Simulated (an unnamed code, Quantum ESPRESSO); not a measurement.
# KBr (Pm-3m): converging a phonon run, part 3 of 5

Wanted: convergence of the phonon frequencies of KBr (Pm-3m).

Quantum ESPRESSO 7.5; DFT LDA, scalar-relativistic, plane waves, PseudoDojo norm-conserving pseudopotentials.

So far. Step 6 (Modes with the sum rule): The rule moves no optical mode by more than 0.1 cm⁻¹. Step 7 (Modes along a direction of q (1 0 0)): The field moves one mode, from 106 to 163 cm⁻¹; the others stay. The relaxed cell has a = 3.827 Å (conventional setting).

## 11. Zone-centre response, cutoff 36 Ry

It starts from a fresh copy of the ground state of step 10.

File ph.in:

```
phonons
 &inputph
    prefix='x',
    outdir='./tmp',
    fildyn='s.dyn',
    tr2_ph=1.0d-18,
    epsil=.true.,
 /
0.000000000 0.000000000 0.000000000
```

Run with:

```
OMP_NUM_THREADS=1 mpirun -n 4 ph.x -nk 4 -in ph.in > ph.out
```

The program printed:

```text
[banners, grids, parts of the stress and lines that vanish by symmetry left out]
[banner, memory and clock lines left out]
Program PHONON v.7.5

[...]
Exchange-correlation= PW
                           (   1   4   0   0   0   0   0)
[...]
kinetic-energy cut-off    =      36.0000  Ry
     charge density cut-off    =     144.0000  Ry
     convergence threshold     =      1.0E-18
[...]
Exchange-correlation= PW
                           (   1   4   0   0   0   0   0)
[...]
q = (   0.0000000   0.0000000   0.0000000 )
     49 Sym.Ops. (with q -> -q+G )
     G cutoff =  190.8057  (  11067 G-vectors)     FFT grid: ( 27, 27, 27)
     number of k points=    20
[...]
Mode symmetry, O_h (m-3m)  point group:
[...]
Dielectric constant
[...]
End of electric fields calculation
          Dielectric constant in cartesian axis
          (       3.136680380       0.000000000       0.000000000 )
[...]
Ey  (        0.00000        1.18027        0.00000 )
      Ez  (        0.00000        0.00000        1.18027 )
           atom    2  Br    Mean Z*:       -1.19977
      Ex  (       -1.19977        0.00000        0.00000 )
      Ey  (        0.00000       -1.19977        0.00000 )
      Ez  (        0.00000        0.00000       -1.19977 )
          Effective charges Sum: Mean:       -0.01950
[...]
Effective charges (d Force / dE) in cartesian axis with asr applied:
           atom    1  K     Mean Z*:        1.19002
[...]
atom    2  Br    Mean Z*:       -1.19002
[...]
q = (    0.000000000   0.000000000   0.000000000 )
[...]
freq (    1) =      -0.053524 [THz] =      -1.785363 [cm-1]
     freq (    2) =      -0.053524 [THz] =      -1.785363 [cm-1]
     freq (    3) =      -0.053524 [THz] =      -1.785363 [cm-1]
     freq (    4) =       3.195892 [THz] =     106.603476 [cm-1]
     freq (    5) =       3.195892 [THz] =     106.603476 [cm-1]
     freq (    6) =       3.195892 [THz] =     106.603476 [cm-1]
[...]
Mode symmetry, O_h (m-3m)  point group:
     freq (   1-   3) =         -1.8  [cm-1]   --> T_1u G_15  G_4- I
     freq (   4-   6) =        106.6  [cm-1]   --> T_1u G_15  G_4- I
```

## 12. Self-consistent run for the response, cutoff 47 Ry

File scf.in:

```
 &control
    calculation='scf',
    prefix='x',
    outdir='./tmp',
    pseudo_dir='./pseudo',
    tprnfor=.true.,
    tstress=.true.,
 /
 &system
    ibrav=1,
    celldm(1)=7.23259792,
    nat=2,
    ntyp=2,
    ecutwfc=47.0,
    occupations='fixed',
    nbnd=10,
 /
 &electrons
    conv_thr=1.0d-12,
    mixing_beta=0.7,
    electron_maxstep=100,
 /
ATOMIC_SPECIES
 K      39.0983  K.upf
 Br     79.9040  Br.upf
ATOMIC_POSITIONS crystal
 K      0.000000000   0.000000000   0.000000000
 Br     0.500000000   0.500000000   0.500000000
K_POINTS automatic
 6 6 6 0 0 0
```

Run with:

```
OMP_NUM_THREADS=1 mpirun -n 4 pw.x -nk 4 -in scf.in > scf.out
```

The program printed:

```text
[banners, grids, parts of the stress and lines that vanish by symmetry left out]
[banner, memory and clock lines left out]
Program PWSCF v.7.5

[...]
kinetic-energy cutoff     =      47.0000  Ry
     charge density cutoff     =     188.0000  Ry
     scf convergence threshold =      1.0E-12
[...]
Exchange-correlation= SLA  PW   NOGX NOGC
                           (   1   4   0   0   0   0   0)
[...]
48 Sym. Ops., with inversion, found
[...]
number of k points=    20
[...]
End of self-consistent calculation
[...]
highest occupied, lowest unoccupied level (ev):     3.5209    7.5569
!    total energy              =     -91.65510734 Ry
[...]
convergence has been achieved in  10 iterations
[...]
atom    1 type  1   force =     0.00000000    0.00000000    0.00000000
     atom    2 type  2   force =     0.00000000    0.00000000    0.00000000
     Total force =     0.000000     Total SCF correction =     0.000000
[...]
total   stress  (Ry/bohr**3)                   (kbar)     P=      -15.82
[...]
XML data file, charge density, pseudopotentials, collected wavefunctions
```

## 13. Linear response at Γ, cutoff 47 Ry

It starts from a fresh copy of the ground state of step 12.

ph.in is that of step 11.

Run with:

```
OMP_NUM_THREADS=1 mpirun -n 4 ph.x -nk 4 -in ph.in > ph.out
```

The program printed:

```text
[banners, grids, parts of the stress and lines that vanish by symmetry left out]
[banner, memory and clock lines left out]
Program PHONON v.7.5

[...]
Exchange-correlation= PW
                           (   1   4   0   0   0   0   0)
[...]
kinetic-energy cut-off    =      47.0000  Ry
     charge density cut-off    =     188.0000  Ry
     convergence threshold     =      1.0E-18
[...]
Exchange-correlation= PW
                           (   1   4   0   0   0   0   0)
[...]
q = (   0.0000000   0.0000000   0.0000000 )
     49 Sym.Ops. (with q -> -q+G )
     G cutoff =  249.1075  (  16519 G-vectors)     FFT grid: ( 32, 32, 32)
     number of k points=    20
[...]
Mode symmetry, O_h (m-3m)  point group:
[...]
Dielectric constant
[...]
End of electric fields calculation
          Dielectric constant in cartesian axis
          (       3.150077017       0.000000000       0.000000000 )
[...]
Ey  (        0.00000        1.18634        0.00000 )
      Ez  (        0.00000        0.00000        1.18634 )
           atom    2  Br    Mean Z*:       -1.20276
      Ex  (       -1.20276        0.00000        0.00000 )
      Ey  (        0.00000       -1.20276        0.00000 )
      Ez  (        0.00000        0.00000       -1.20276 )
          Effective charges Sum: Mean:       -0.01642
[...]
Effective charges (d Force / dE) in cartesian axis with asr applied:
           atom    1  K     Mean Z*:        1.19455
[...]
atom    2  Br    Mean Z*:       -1.19455
[...]
q = (    0.000000000   0.000000000   0.000000000 )
[...]
freq (    1) =      -0.025875 [THz] =      -0.863106 [cm-1]
     freq (    2) =      -0.025875 [THz] =      -0.863106 [cm-1]
     freq (    3) =      -0.025875 [THz] =      -0.863106 [cm-1]
     freq (    4) =       3.190509 [THz] =     106.423940 [cm-1]
     freq (    5) =       3.190509 [THz] =     106.423940 [cm-1]
     freq (    6) =       3.190509 [THz] =     106.423940 [cm-1]
[...]
Mode symmetry, O_h (m-3m)  point group:
     freq (   1-   3) =         -0.9  [cm-1]   --> T_1u G_15  G_4- I
     freq (   4-   6) =        106.4  [cm-1]   --> T_1u G_15  G_4- I
```

## 14. Self-consistent run for the response, cutoff 58 Ry

Edit scf.in of step 12 so:

```diff
@@ -13,3 +13,3 @@
     ntyp=2,
-    ecutwfc=47.0,
+    ecutwfc=58.0,
     occupations='fixed',
```

Run with:

```
OMP_NUM_THREADS=1 mpirun -n 4 pw.x -nk 4 -in scf.in > scf.out
```

The program printed:

```text
[banners, grids, parts of the stress and lines that vanish by symmetry left out]
[banner, memory and clock lines left out]
Program PWSCF v.7.5

[...]
kinetic-energy cutoff     =      58.0000  Ry
     charge density cutoff     =     232.0000  Ry
     scf convergence threshold =      1.0E-12
[...]
Exchange-correlation= SLA  PW   NOGX NOGC
                           (   1   4   0   0   0   0   0)
[...]
48 Sym. Ops., with inversion, found
[...]
number of k points=    20
[...]
c_bands:  1 eigenvalues not converged
[...]
End of self-consistent calculation
[...]
highest occupied, lowest unoccupied level (ev):     3.5195    7.5531
!    total energy              =     -91.66158428 Ry
[...]
convergence has been achieved in  10 iterations
[...]
atom    1 type  1   force =     0.00000000    0.00000000    0.00000000
     atom    2 type  2   force =     0.00000000    0.00000000    0.00000000
     Total force =     0.000000     Total SCF correction =     0.000000
[...]
total   stress  (Ry/bohr**3)                   (kbar)     P=       -2.60
[...]
XML data file, charge density, pseudopotentials, collected wavefunctions
```

## 15. Zone-centre response, cutoff 58 Ry

It starts from a fresh copy of the ground state of step 14.

ph.in is that of step 13.

Run with:

```
OMP_NUM_THREADS=1 mpirun -n 4 ph.x -nk 4 -in ph.in > ph.out
```

The program printed:

```text
[banners, grids, parts of the stress and lines that vanish by symmetry left out]
[banner, memory and clock lines left out]
Program PHONON v.7.5

[...]
Exchange-correlation= PW
                           (   1   4   0   0   0   0   0)
[...]
kinetic-energy cut-off    =      58.0000  Ry
     charge density cut-off    =     232.0000  Ry
     convergence threshold     =      1.0E-18
[...]
Exchange-correlation= PW
                           (   1   4   0   0   0   0   0)
[...]
q = (   0.0000000   0.0000000   0.0000000 )
     49 Sym.Ops. (with q -> -q+G )
     G cutoff =  307.4092  (  22647 G-vectors)     FFT grid: ( 36, 36, 36)
     number of k points=    20
[...]
Mode symmetry, O_h (m-3m)  point group:
[...]
Dielectric constant
[...]
End of electric fields calculation
          Dielectric constant in cartesian axis
          (       3.152362609       0.000000000       0.000000000 )
[...]
Ey  (        0.00000        1.19267        0.00000 )
      Ez  (        0.00000        0.00000        1.19267 )
           atom    2  Br    Mean Z*:       -1.20377
      Ex  (       -1.20377        0.00000        0.00000 )
      Ey  (        0.00000       -1.20377        0.00000 )
      Ez  (        0.00000        0.00000       -1.20377 )
          Effective charges Sum: Mean:       -0.01110
[...]
Effective charges (d Force / dE) in cartesian axis with asr applied:
           atom    1  K     Mean Z*:        1.19822
[...]
atom    2  Br    Mean Z*:       -1.19822
[...]
q = (    0.000000000   0.000000000   0.000000000 )
[...]
freq (    1) =      -0.022939 [THz] =      -0.765150 [cm-1]
     freq (    2) =      -0.022939 [THz] =      -0.765150 [cm-1]
     freq (    3) =      -0.022939 [THz] =      -0.765150 [cm-1]
     freq (    4) =       3.180409 [THz] =     106.087025 [cm-1]
     freq (    5) =       3.180409 [THz] =     106.087025 [cm-1]
     freq (    6) =       3.180409 [THz] =     106.087025 [cm-1]
[...]
Mode symmetry, O_h (m-3m)  point group:
     freq (   1-   3) =         -0.8  [cm-1]   --> T_1u G_15  G_4- I
     freq (   4-   6) =        106.1  [cm-1]   --> T_1u G_15  G_4- I
```

The highest optical mode without the LO-TO term lies at 106.1 cm⁻¹, -0.3 from the run before.

## 16. Linear response at Γ, cutoff 72 Ry

It starts from a fresh copy of the ground state of step 4.

ph.in is that of step 15.

The program printed:

```text
[banners, grids, parts of the stress and lines that vanish by symmetry left out]
[banner, memory and clock lines left out]
Program PHONON v.7.5

[...]
Exchange-correlation= PW
                           (   1   4   0   0   0   0   0)
[...]
kinetic-energy cut-off    =      72.0000  Ry
     charge density cut-off    =     288.0000  Ry
     convergence threshold     =      1.0E-18
[...]
Exchange-correlation= PW
                           (   1   4   0   0   0   0   0)
[...]
q = (   0.0000000   0.0000000   0.0000000 )
     49 Sym.Ops. (with q -> -q+G )
     G cutoff =  381.6114  (  31343 G-vectors)     FFT grid: ( 40, 40, 40)
     number of k points=    20
[...]
Mode symmetry, O_h (m-3m)  point group:
[...]
Dielectric constant
[...]
End of electric fields calculation
          Dielectric constant in cartesian axis
          (       3.152470136       0.000000000       0.000000000 )
[...]
Ey  (        0.00000        1.19415        0.00000 )
      Ez  (        0.00000        0.00000        1.19415 )
           atom    2  Br    Mean Z*:       -1.20386
      Ex  (       -1.20386        0.00000        0.00000 )
      Ey  (        0.00000       -1.20386        0.00000 )
      Ez  (        0.00000        0.00000       -1.20386 )
          Effective charges Sum: Mean:       -0.00971
[...]
Effective charges (d Force / dE) in cartesian axis with asr applied:
           atom    1  K     Mean Z*:        1.19900
[...]
atom    2  Br    Mean Z*:       -1.19900
[...]
q = (    0.000000000   0.000000000   0.000000000 )
[...]
freq (    1) =      -0.023714 [THz] =      -0.791003 [cm-1]
     freq (    2) =      -0.023714 [THz] =      -0.791003 [cm-1]
     freq (    3) =      -0.023714 [THz] =      -0.791003 [cm-1]
     freq (    4) =       3.180880 [THz] =     106.102724 [cm-1]
     freq (    5) =       3.180880 [THz] =     106.102724 [cm-1]
     freq (    6) =       3.180880 [THz] =     106.102724 [cm-1]
[...]
Mode symmetry, O_h (m-3m)  point group:
     freq (   1-   3) =         -0.8  [cm-1]   --> T_1u G_15  G_4- I
     freq (   4-   6) =        106.1  [cm-1]   --> T_1u G_15  G_4- I
```

The highest optical mode without the LO-TO term lies at 106.1 cm⁻¹, +0.0 from the run before.

## 17. Self-consistent run for the response, cutoff 90 Ry

Edit scf.in of step 14 so:

```diff
@@ -13,3 +13,3 @@
     ntyp=2,
-    ecutwfc=58.0,
+    ecutwfc=90.0,
     occupations='fixed',
```

Run with:

```
OMP_NUM_THREADS=1 mpirun -n 4 pw.x -nk 4 -in scf.in > scf.out
```

The program printed:

```text
[banners, grids, parts of the stress and lines that vanish by symmetry left out]
[banner, memory and clock lines left out]
Program PWSCF v.7.5

[...]
kinetic-energy cutoff     =      90.0000  Ry
     charge density cutoff     =     360.0000  Ry
     scf convergence threshold =      1.0E-12
[...]
Exchange-correlation= SLA  PW   NOGX NOGC
                           (   1   4   0   0   0   0   0)
[...]
48 Sym. Ops., with inversion, found
[...]
number of k points=    20
[...]
End of self-consistent calculation
[...]
highest occupied, lowest unoccupied level (ev):     3.5193    7.5528
!    total energy              =     -91.66231406 Ry
[...]
convergence has been achieved in  10 iterations
[...]
atom    1 type  1   force =     0.00000000    0.00000000    0.00000000
     atom    2 type  2   force =     0.00000000    0.00000000    0.00000000
     Total force =     0.000000     Total SCF correction =     0.000000
[...]
total   stress  (Ry/bohr**3)                   (kbar)     P=       -0.01
[...]
XML data file, charge density, pseudopotentials, collected wavefunctions
```

## 18. Linear response at Γ, cutoff 90 Ry

It starts from a fresh copy of the ground state of step 17.

ph.in is that of step 16.

Run with:

```
OMP_NUM_THREADS=1 mpirun -n 4 ph.x -nk 4 -in ph.in > ph.out
```

The program printed:

```text
[banners, grids, parts of the stress and lines that vanish by symmetry left out]
[banner, memory and clock lines left out]
Program PHONON v.7.5

[...]
Exchange-correlation= PW
                           (   1   4   0   0   0   0   0)
[...]
kinetic-energy cut-off    =      90.0000  Ry
     charge density cut-off    =     360.0000  Ry
     convergence threshold     =      1.0E-18
[...]
Exchange-correlation= PW
                           (   1   4   0   0   0   0   0)
[...]
q = (   0.0000000   0.0000000   0.0000000 )
     49 Sym.Ops. (with q -> -q+G )
     G cutoff =  477.0143  (  43723 G-vectors)     FFT grid: ( 45, 45, 45)
     number of k points=    20
[...]
Mode symmetry, O_h (m-3m)  point group:
[...]
Dielectric constant
[...]
End of electric fields calculation
          Dielectric constant in cartesian axis
          (       3.152476453       0.000000000       0.000000000 )
[...]
Ey  (        0.00000        1.19417        0.00000 )
      Ez  (        0.00000        0.00000        1.19417 )
           atom    2  Br    Mean Z*:       -1.20386
      Ex  (       -1.20386        0.00000        0.00000 )
      Ey  (        0.00000       -1.20386        0.00000 )
      Ez  (        0.00000        0.00000       -1.20386 )
          Effective charges Sum: Mean:       -0.00968
[...]
Effective charges (d Force / dE) in cartesian axis with asr applied:
           atom    1  K     Mean Z*:        1.19902
[...]
atom    2  Br    Mean Z*:       -1.19902
[...]
q = (    0.000000000   0.000000000   0.000000000 )
[...]
freq (    1) =      -0.022315 [THz] =      -0.744343 [cm-1]
     freq (    2) =      -0.022315 [THz] =      -0.744343 [cm-1]
     freq (    3) =      -0.022315 [THz] =      -0.744343 [cm-1]
     freq (    4) =       3.180903 [THz] =     106.103517 [cm-1]
     freq (    5) =       3.180903 [THz] =     106.103517 [cm-1]
     freq (    6) =       3.180903 [THz] =     106.103517 [cm-1]
[...]
Mode symmetry, O_h (m-3m)  point group:
     freq (   1-   3) =         -0.7  [cm-1]   --> T_1u G_15  G_4- I
     freq (   4-   6) =        106.1  [cm-1]   --> T_1u G_15  G_4- I
```

The highest optical mode without the LO-TO term lies at 106.1 cm⁻¹, +0.0 from the run before.

## 19. The series together: ecutwfc

No sum rule. Series, by row:

```tsv
ecutwfc (Ry)	mode 1 (cm⁻¹)	mode 2 (cm⁻¹)	mode 3 (cm⁻¹)	mode 4 (cm⁻¹)	mode 5 (cm⁻¹)	mode 6 (cm⁻¹)	mean ε∞	pressure (GPa)
25	4.11	4.11	4.11	112.6	112.6	112.6	3.086	-19.65
36	-1.79	-1.79	-1.79	106.6	106.6	106.6	3.137	-6.02
47	-0.86	-0.86	-0.86	106.4	106.4	106.4	3.15	-1.58
58	-0.77	-0.77	-0.77	106.1	106.1	106.1	3.152	-0.26
72	-0.79	-0.79	-0.79	106.1	106.1	106.1	3.152	-0.01
90	-0.74	-0.74	-0.74	106.1	106.1	106.1	3.152	0
```

Shifts of the modes along the series. Frequency less that of the tightest run, optical mode 1 against ecutwfc:

```tsv
ecutwfc (Ry)	frequency less that of the tightest run, optical mode 1 (cm⁻¹)
25.0	6.51
36.0	0.5
47.0	0.32
58.0	-0.01
72.0	0
90.0	0
```

The optical modes lie up to 6.5 cm⁻¹ from the reference run of the series, and 0.00 cm⁻¹ in the run next to it. These are the frequencies of ph.x before the sum rule.

## 20. Linear response at Γ, tr2_ph 1e-08

tr2_ph bounds the squared change of the induced potential; errors in the frequencies go with its root.

It starts from a fresh copy of the ground state of step 4.

Edit ph.in of step 18 so:

```diff
@@ -5,3 +5,3 @@
     fildyn='s.dyn',
-    tr2_ph=1.0d-18,
+    tr2_ph=1.0d-08,
     epsil=.true.,
```

The program printed:

```text
[banners, grids, parts of the stress and lines that vanish by symmetry left out]
[banner, memory and clock lines left out]
Program PHONON v.7.5

[...]
Exchange-correlation= PW
                           (   1   4   0   0   0   0   0)
[...]
kinetic-energy cut-off    =      72.0000  Ry
     charge density cut-off    =     288.0000  Ry
     convergence threshold     =      1.0E-08
[...]
Exchange-correlation= PW
                           (   1   4   0   0   0   0   0)
[...]
q = (   0.0000000   0.0000000   0.0000000 )
     49 Sym.Ops. (with q -> -q+G )
     G cutoff =  381.6114  (  31343 G-vectors)     FFT grid: ( 40, 40, 40)
     number of k points=    20
[...]
Mode symmetry, O_h (m-3m)  point group:
[...]
Dielectric constant
[...]
End of electric fields calculation
          Dielectric constant in cartesian axis
          (       3.156926306       0.000000000       0.000000000 )
[...]
Ey  (        0.00000        1.26067        0.00000 )
      Ez  (        0.00000        0.00000        1.26067 )
           atom    2  Br    Mean Z*:       -1.30759
      Ex  (       -1.30759        0.00000        0.00000 )
      Ey  (        0.00000       -1.30759        0.00000 )
      Ez  (        0.00000        0.00000       -1.30759 )
          Effective charges Sum: Mean:       -0.04692
[...]
Effective charges (d Force / dE) in cartesian axis with asr applied:
           atom    1  K     Mean Z*:        1.28413
[...]
atom    2  Br    Mean Z*:       -1.28413
[...]
q = (    0.000000000   0.000000000   0.000000000 )
[...]
freq (    1) =     -16.442320 [THz] =    -548.456766 [cm-1]
     freq (    2) =     -16.442320 [THz] =    -548.456766 [cm-1]
     freq (    3) =     -16.442320 [THz] =    -548.456766 [cm-1]
     freq (    4) =      -4.220539 [THz] =    -140.782018 [cm-1]
     freq (    5) =      -4.220539 [THz] =    -140.782018 [cm-1]
     freq (    6) =      -4.220539 [THz] =    -140.782018 [cm-1]
[...]
Mode symmetry, O_h (m-3m)  point group:
     freq (   1-   3) =       -548.5  [cm-1]   --> T_1u G_15  G_4- I
     freq (   4-   6) =       -140.8  [cm-1]   --> T_1u G_15  G_4- I
```

[end of part 3 of 5]

[Host names and launcher messages were left out of these logs when they were recorded.]

[Logs are printed without paths, hosts, clocks, repeated set-up lines and the standing remarks that a program may print on its own settings, such as how far it seeks lower states.]

[Hosts, paths, dates, database ids (printed as entryN), source tags and the programs' standing remarks are cut or masked in the printed files.]
